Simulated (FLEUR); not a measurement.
# Magnetic state of EuZnGe from several starts, part 2 of 3

Wanted: the moments of EuZnGe and the energy of each order that was tried.

FLEUR MaX-R8.1; PBE with U = 6 eV on Eu f; all-electron FLAPW, Dirac cores, scalar-relativistic bands.

So far, largest spin moment in the muffin-tin sphere (μB): step 2 (order 1, typed as ferro ++) 6.95.

## Step 3: Run 2 (antiferro +-)

Reversing part of the moments tests the sign of the couplings between them.

inp.xml reads:

```
<?xml version="1.0" encoding="UTF-8" standalone="no"?>
<fleurInput fleurInputVersion="0.39">
   <comment>
      EuZnGe
   </comment>
   <calculationSetup>
      <cutoffs Kmax="3.6" Gmax="10.8" GmaxXC="10.8" numbands="0"/>
      <scfLoop itmax="120" minDistance="0.0001" maxIterBroyd="15" imix="Anderson" alpha="0.05" precondParam="0.0" spinf="2.0" sdNocoIR="T"/>
      <coreElectrons ctail="T" frcor="F" kcrel="0" coretail_lmax="0"/>
      <xcFunctional name="pbe" relativisticCorrections="F"/>
      <magnetism jspins="2"/>
      <soc l_soc="F" theta="0.0" phi="0.0" spav="F"/>
      <expertModes spex="0" secvar="F"/>
      <geometryOptimization l_f="F" forcealpha="1.0" forcemix="BFGS" epsdisp="0.00001" epsforce="0.00001"/>
      <ldaU l_linMix="F" mixParam="0.05" spinf="1.0"/>
   </calculationSetup>
   <cell>
      <bzIntegration valenceElectrons="86.0" mode="hist" fermiSmearingEnergy="0.00367493">
         <kPointListSelection listName="default-1"/>
         <xi:include xmlns:xi="http://www.w3.org/2001/XInclude" href="kpts.xml"> </xi:include>
      </bzIntegration>
      <xi:include xmlns:xi="http://www.w3.org/2001/XInclude" href="sym.xml"> </xi:include>
      <bulkLattice scale="1.0">
         <bravaisMatrix>
            <row-1>    8.0882323759898078     0.0000000000377945     0.0000000000000000</row-1>
            <row-2>   -4.0441161880326986     7.0046147093036844     0.0000000000000000</row-2>
            <row-3>    0.0000000000000000     0.0000000000000000    16.3694138776314482</row-3>
         </bravaisMatrix>
      </bulkLattice>
   </cell>
   <atomSpecies>
      <species name="Europium (7.000" element="Eu" atomicNumber="63">
         <mtSphere radius="2.8" gridPoints="925" logIncrement="0.014"/>
         <atomicCutoffs lmax="10" lnonsphr="8"/>
         <electronConfig flipSpins="F">
            <coreConfig>(1s1/2) (2s1/2) (2p1/2) (2p3/2) (3s1/2) (3p1/2) (3p3/2) (4s1/2) (3d3/2) (3d5/2) (4p1/2) (4p3/2) (4d3/2) (4d5/2)</coreConfig>
            <valenceConfig>(5s1/2) (5p1/2) (5p3/2) (6s1/2) (4f5/2) (4f7/2)</valenceConfig>
            <stateOccupation state="(4f5/2)" spinUp="3.0" spinDown="0.0"/>
            <stateOccupation state="(4f7/2)" spinUp="4.0" spinDown="0.0"/>
         </electronConfig>
         <energyParameters s="6" p="6" d="5" f="4"/>
         <ldaU l="3" U="6.0" J="0.0" l_amf="F"/>
         <lo type="SCLO" l="0" n="5" eDeriv="0"/>
         <lo type="SCLO" l="1" n="5" eDeriv="0"/>
      </species>
      <species name="Europium (-7.000" element="Eu" atomicNumber="63">
         <mtSphere radius="2.8" gridPoints="925" logIncrement="0.014"/>
         <atomicCutoffs lmax="10" lnonsphr="8"/>
         <electronConfig flipSpins="F">
            <coreConfig>(1s1/2) (2s1/2) (2p1/2) (2p3/2) (3s1/2) (3p1/2) (3p3/2) (4s1/2) (3d3/2) (3d5/2) (4p1/2) (4p3/2) (4d3/2) (4d5/2)</coreConfig>
            <valenceConfig>(5s1/2) (5p1/2) (5p3/2) (6s1/2) (4f5/2) (4f7/2)</valenceConfig>
            <stateOccupation state="(4f5/2)" spinUp="0.0" spinDown="3.0"/>
            <stateOccupation state="(4f7/2)" spinUp="0.0" spinDown="4.0"/>
         </electronConfig>
         <energyParameters s="6" p="6" d="5" f="4"/>
         <ldaU l="3" U="6.0" J="0.0" l_amf="F"/>
         <lo type="SCLO" l="0" n="5" eDeriv="0"/>
         <lo type="SCLO" l="1" n="5" eDeriv="0"/>
      </species>
      <species name="Zinc (Zn)" element="Zn" atomicNumber="30">
         <mtSphere radius="2.28" gridPoints="753" logIncrement="0.016"/>
         <atomicCutoffs lmax="8" lnonsphr="6"/>
         <electronConfig flipSpins="F">
            <coreConfig>(1s1/2) (2s1/2) (2p1/2) (2p3/2) (3s1/2) (3p1/2) (3p3/2)</coreConfig>
            <valenceConfig>(4s1/2) (3d3/2) (3d5/2)</valenceConfig>
         </electronConfig>
         <energyParameters s="4" p="4" d="3" f="4"/>
      </species>
      <species name="Germanium (Ge)" element="Ge" atomicNumber="32">
         <mtSphere radius="2.28" gridPoints="753" logIncrement="0.016"/>
         <atomicCutoffs lmax="8" lnonsphr="6"/>
         <electronConfig flipSpins="F">
            <coreConfig>(1s1/2) (2s1/2) (2p1/2) (2p3/2) (3s1/2) (3p1/2) (3p3/2)</coreConfig>
            <valenceConfig>(4s1/2) (3d3/2) (3d5/2) (4p1/2) (4p3/2)</valenceConfig>
            <stateOccupation state="(4p1/2)" spinUp="0.333333" spinDown="0.333333"/>
            <stateOccupation state="(4p3/2)" spinUp="0.666667" spinDown="0.666667"/>
         </electronConfig>
         <energyParameters s="4" p="4" d="3" f="4"/>
      </species>
   </atomSpecies>
   <atomGroups>
      <atomGroup species="Europium (7.000">
         <relPos label="                   1">.0000000000 .0000000000 1.000/2.000</relPos>
         <force calculate="T" relaxXYZ="TTT"/>
      </atomGroup>
      <atomGroup species="Europium (-7.000">
         <relPos label="                   2">.0000000000 .0000000000 .0000000000</relPos>
         <force calculate="T" relaxXYZ="TTT"/>
      </atomGroup>
      <atomGroup species="Zinc (Zn)">
         <relPos label="                   3">-1.000/3.000 1.000/3.000 -1.000/4.000</relPos>
         <relPos label="                   4">1.000/3.000 -1.000/3.000 1.000/4.000</relPos>
         <force calculate="T" relaxXYZ="TTT"/>
      </atomGroup>
      <atomGroup species="Germanium (Ge)">
         <relPos label="                   5">-1.000/3.000 1.000/3.000 1.000/4.000</relPos>
         <relPos label="                   6">1.000/3.000 -1.000/3.000 -1.000/4.000</relPos>
         <force calculate="T" relaxXYZ="TTT"/>
      </atomGroup>
   </atomGroups>
   <output dos="F" band="F" slice="F">
      <bandDOS minEnergy="-.5*Htr" maxEnergy="0.5*Htr" sigma="0.015" storeEVData="T"/>
      <plotting iplot="0" polar="F">
         <plot TwoD="T" vec1="  1.0  0.0  0.0" vec2="  0.0  1.0  0.0" vec3="  0.0  0.0  1.0" zero="  0.0  0.0  0.0" file="plot"/>
      </plotting>
      <moessbauerParams electricFieldGradient="F" isomerShift="F" coreHyperfine="F" valenceHyperfine="F"/>
   </output>
</fleurInput>
```

crystal.txt reads:

```
EuZnGe
&input film=F cartesian=F /
4.28010824992  0.00000000002  0.00000000000
-2.14005412498  3.70668247537  0.00000000000
0.00000000000  0.00000000000  8.66232078000
1.8897261246
1.0 1.0 1.0

6
63 0.00000000000  0.00000000000  0.50000000000 : 7.000
63 0.00000000000  0.00000000000  0.00000000000 : -7.000
30 0.66666666667  0.33333333333  0.75000000000
30 0.33333333333  0.66666666667  0.25000000000
32 0.66666666667  0.33333333333  0.25000000000
32 0.33333333333  0.66666666667  0.75000000000

&kpt div1=10 div2=10 div3=6 gamma=T /
```

Command:

```sh
$ OMP_NUM_THREADS=1 inpgen -f crystal.txt > inpgen.log  # inp.xml is then edited as shown
$ OMP_NUM_THREADS=1 mpirun -n 8 fleur_MPI > fleur.log
```

The log of the run:

```text
[banner, memory and clock lines left out]
Welcome to FLEUR        (www.flapw.de)
      MaX-Release 8.1          (www.max-centre.eu)

 ========== k-point set info ==========
 Selected k-point list: default-1
 k-point list type: mesh
 10 x 10 x 6
 Number of k points: 72

 ------------Calculation Setup---------------------------
 Number of PE/node        :            8
 Number of OMP-threads    :            1
 k-points in parallel     :            8
 pe's per k-point         :            1
 No of k-point loops      :            9
 Eigenvalue solver        :       lapack
 Number of basis functions:          799
 Approximate size of matrices (H+S) per k-point:         0.010 GB
 Iteration:     1   Distance:       8.50636181 me/bohr^3
 Iteration:     2   Distance:       7.04618440 me/bohr^3
 Iteration:     3   Distance:       3.68760593 me/bohr^3
 Iteration:     4   Distance:       2.74875998 me/bohr^3
 Iteration:     5   Distance:       1.28830163 me/bohr^3
 Iteration:     6   Distance:       0.82172196 me/bohr^3
 Iteration:     7   Distance:       0.52071659 me/bohr^3
 Iteration:     8   Distance:       0.18439089 me/bohr^3
 Iteration:     9   Distance:       0.08666372 me/bohr^3
 Iteration:    10   Distance:       0.06503651 me/bohr^3
 Iteration:    11   Distance:       0.02110843 me/bohr^3
 Iteration:    12   Distance:       0.01020937 me/bohr^3
 Iteration:    13   Distance:       0.00638418 me/bohr^3
 Iteration:    14   Distance:       0.00196702 me/bohr^3
 Iteration:    15   Distance:       0.00158825 me/bohr^3
 Iteration:    16   Distance:       0.00129242 me/bohr^3
 Iteration:    17   Distance:       0.00055583 me/bohr^3
 Iteration:    18   Distance:       0.00035668 me/bohr^3
 Iteration:    19   Distance:       0.00015491 me/bohr^3
 Iteration:    20   Distance:       0.00005569 me/bohr^3

 ********************************************************************
 Run finished successfully
 Stop message:
   all done
 ********************************************************************

--- out.xml (last complete iteration) ---
<iteration numberForCurrentRun="   20" overallNumber="   20">
         [... left out ...]
         <bandgap value="0.0007818768" units="eV"/>
         <sumValenceSingleParticleEnergies value="-17.0578126794" units="Htr"/>
         <FermiEnergy value="0.2636430320" units="Htr"/>
         <valenceDensity>
            <mtCharges spin="1">
               <mtCharge atomType="1" total="11.0614894" s="1.0490049" p="2.9354984" d="0.2064790" f="6.8691817"/>
               <mtCharge atomType="2" total="4.0984952" s="1.0382276" p="2.9027826" d="0.1450487" f="0.0111522"/>
               <mtCharge atomType="3" total="5.3898365" s="0.3090639" p="0.2314522" d="4.8447840" f="0.0036876"/>
               <mtCharge atomType="4" total="6.1594449" s="0.5455601" p="0.6294848" d="4.9802530" f="0.0031352"/>
            </mtCharges>
            <mtCharges spin="2">
               <mtCharge atomType="1" total="4.0984956" s="1.0382276" p="2.9027827" d="0.1450490" f="0.0111522"/>
               <mtCharge atomType="2" total="11.0614886" s="1.0490049" p="2.9354983" d="0.2064786" f="6.8691815"/>
               <mtCharge atomType="3" total="5.3898365" s="0.3090639" p="0.2314522" d="4.8447840" f="0.0036876"/>
               <mtCharge atomType="4" total="6.1594449" s="0.5455601" p="0.6294849" d="4.9802530" f="0.0031352"/>
            </mtCharges>
            <spinDependentCharge spin="1" total="43.0000002" interstitial="4.7414529" mtSpheres="38.2585473"/>
            <spinDependentCharge spin="2" total="42.9999998" interstitial="4.7414528" mtSpheres="38.2585470"/>
            <totalCharge value="86.0000000000"/>
         </valenceDensity>
         [... left out ...]
         <magneticMomentsInMTSpheres units="muBohr">
            <globalMagMoment atomType="1" vec="0.00000   0.00000   6.96300"/>
            <localMagMoment atomType="1" vec="0.00000   0.00000   6.96300"/>
            <globalMagMoment atomType="2" vec="0.00000   0.00000  -6.96300"/>
            <localMagMoment atomType="2" vec="0.00000   0.00000  -6.96300"/>
            <globalMagMoment atomType="3" vec="0.00000   0.00000   0.00000"/>
            <localMagMoment atomType="3" vec="0.00000   0.00000   0.00000"/>
            <globalMagMoment atomType="4" vec="0.00000   0.00000   0.00000"/>
            <localMagMoment atomType="4" vec="0.00000   0.00000   0.00000"/>
         </magneticMomentsInMTSpheres>
         [... left out ...]
         <totalEnergy value="   -29495.4862217851" units="Htr">
            <sumOfEigenvalues value="   -17816.3696746264">
               <coreElectrons value="-17799.3118619470"/>
               <valenceElectrons value="-17.0578126794"/>
            </sumOfEigenvalues>
            <densityCoulombPotentialIntegral value="-48332.3736465890"/>
            <densityEffectivePotentialIntegral value="-49363.4096349529"/>
            <chargeDenXCDenIntegral value="-790.3952273679"/>
            <FockExchangeEnergyValence value="0.0000000000"/>
            <FockExchangeEnergyCore value="0.0000000000"/>
         [... left out ...]
            <dftUCorrection value="-1.4863354334"/>
            <tkbTimesEntropy value="0.0015610254"/>
            <freeEnergy value="-29495.4877828105"/>
            <extrapolationTo0K value="-29495.4870022978"/>
         </totalEnergy>
         [... left out ...]
         <ldaUDensityMatrixConvergence>
            <distance spin="1" distance="0.000001"/>
            <distance spin="2" distance="0.000001"/>
         </ldaUDensityMatrixConvergence>
         <densityConvergence units="me/bohr^3">
            <chargeDensity spin="1" distance="0.0000345845"/>
            <chargeDensity spin="2" distance="0.0000309705"/>
            <overallChargeDensity distance="0.0000556856"/>
            <spinDensity distance="0.0000347798"/>
         </densityConvergence>
      </iteration>
```

It took 1.7 min on 8 MPI ranks of Arm Neoverse V2, shared host; peak memory 0.81 GiB.

Spin moment in the muffin-tin sphere by atom:

```csv
atom,spin moment in the muffin-tin sphere (μB)
Eu1,6.96
Eu2,-6.96
Zn3,0.00
Zn4,0.00
Ge5,0.00
Ge6,0.00
```

Numbers from this step:

```
free energy                                                       : -802613.1106 eV
program's band gap on this mesh (in a metal only a level spacing) : 7.82e-4 eV
magnetization                                                     : 0 μB
final state                                                       : antiferromagnetic
```

It lies 0.888 meV a seeded atom over the first start, and its largest moment is 6.96 μB against 6.95 μB.

## Step 4: The states side by side

Free energies are divided by the number of seeded atoms.

Orders:

```csv
start,final state,typed order kept,energy over the lowest (meV a seeded atom),largest sphere moment (μB),net moment (μB a primitive cell),mesh matched,CPU time (s)
ferro ++,ferromagnetic,yes,0,6.952,14.12,yes,627.3
antiferro +-,antiferromagnetic,yes,0.8878,6.963,0,yes,818.5
```

(Part 2 of 3 ends here.)

[Logs and program files are shortened in this print: banners, set-up blocks, solver, clock and traceback lines can be left out without a mark of their own.]

[Logs are printed without paths, hosts, clocks, repeated set-up lines and the standing remarks that a program may print on its own settings, such as how far it seeks lower states.]

[Hosts, paths, dates, database ids (printed as entryN), source tags and the programs' standing remarks are cut or masked in the printed files.]

[Where a cell is said to come from a database of computed structures, the database is the Materials Project.]
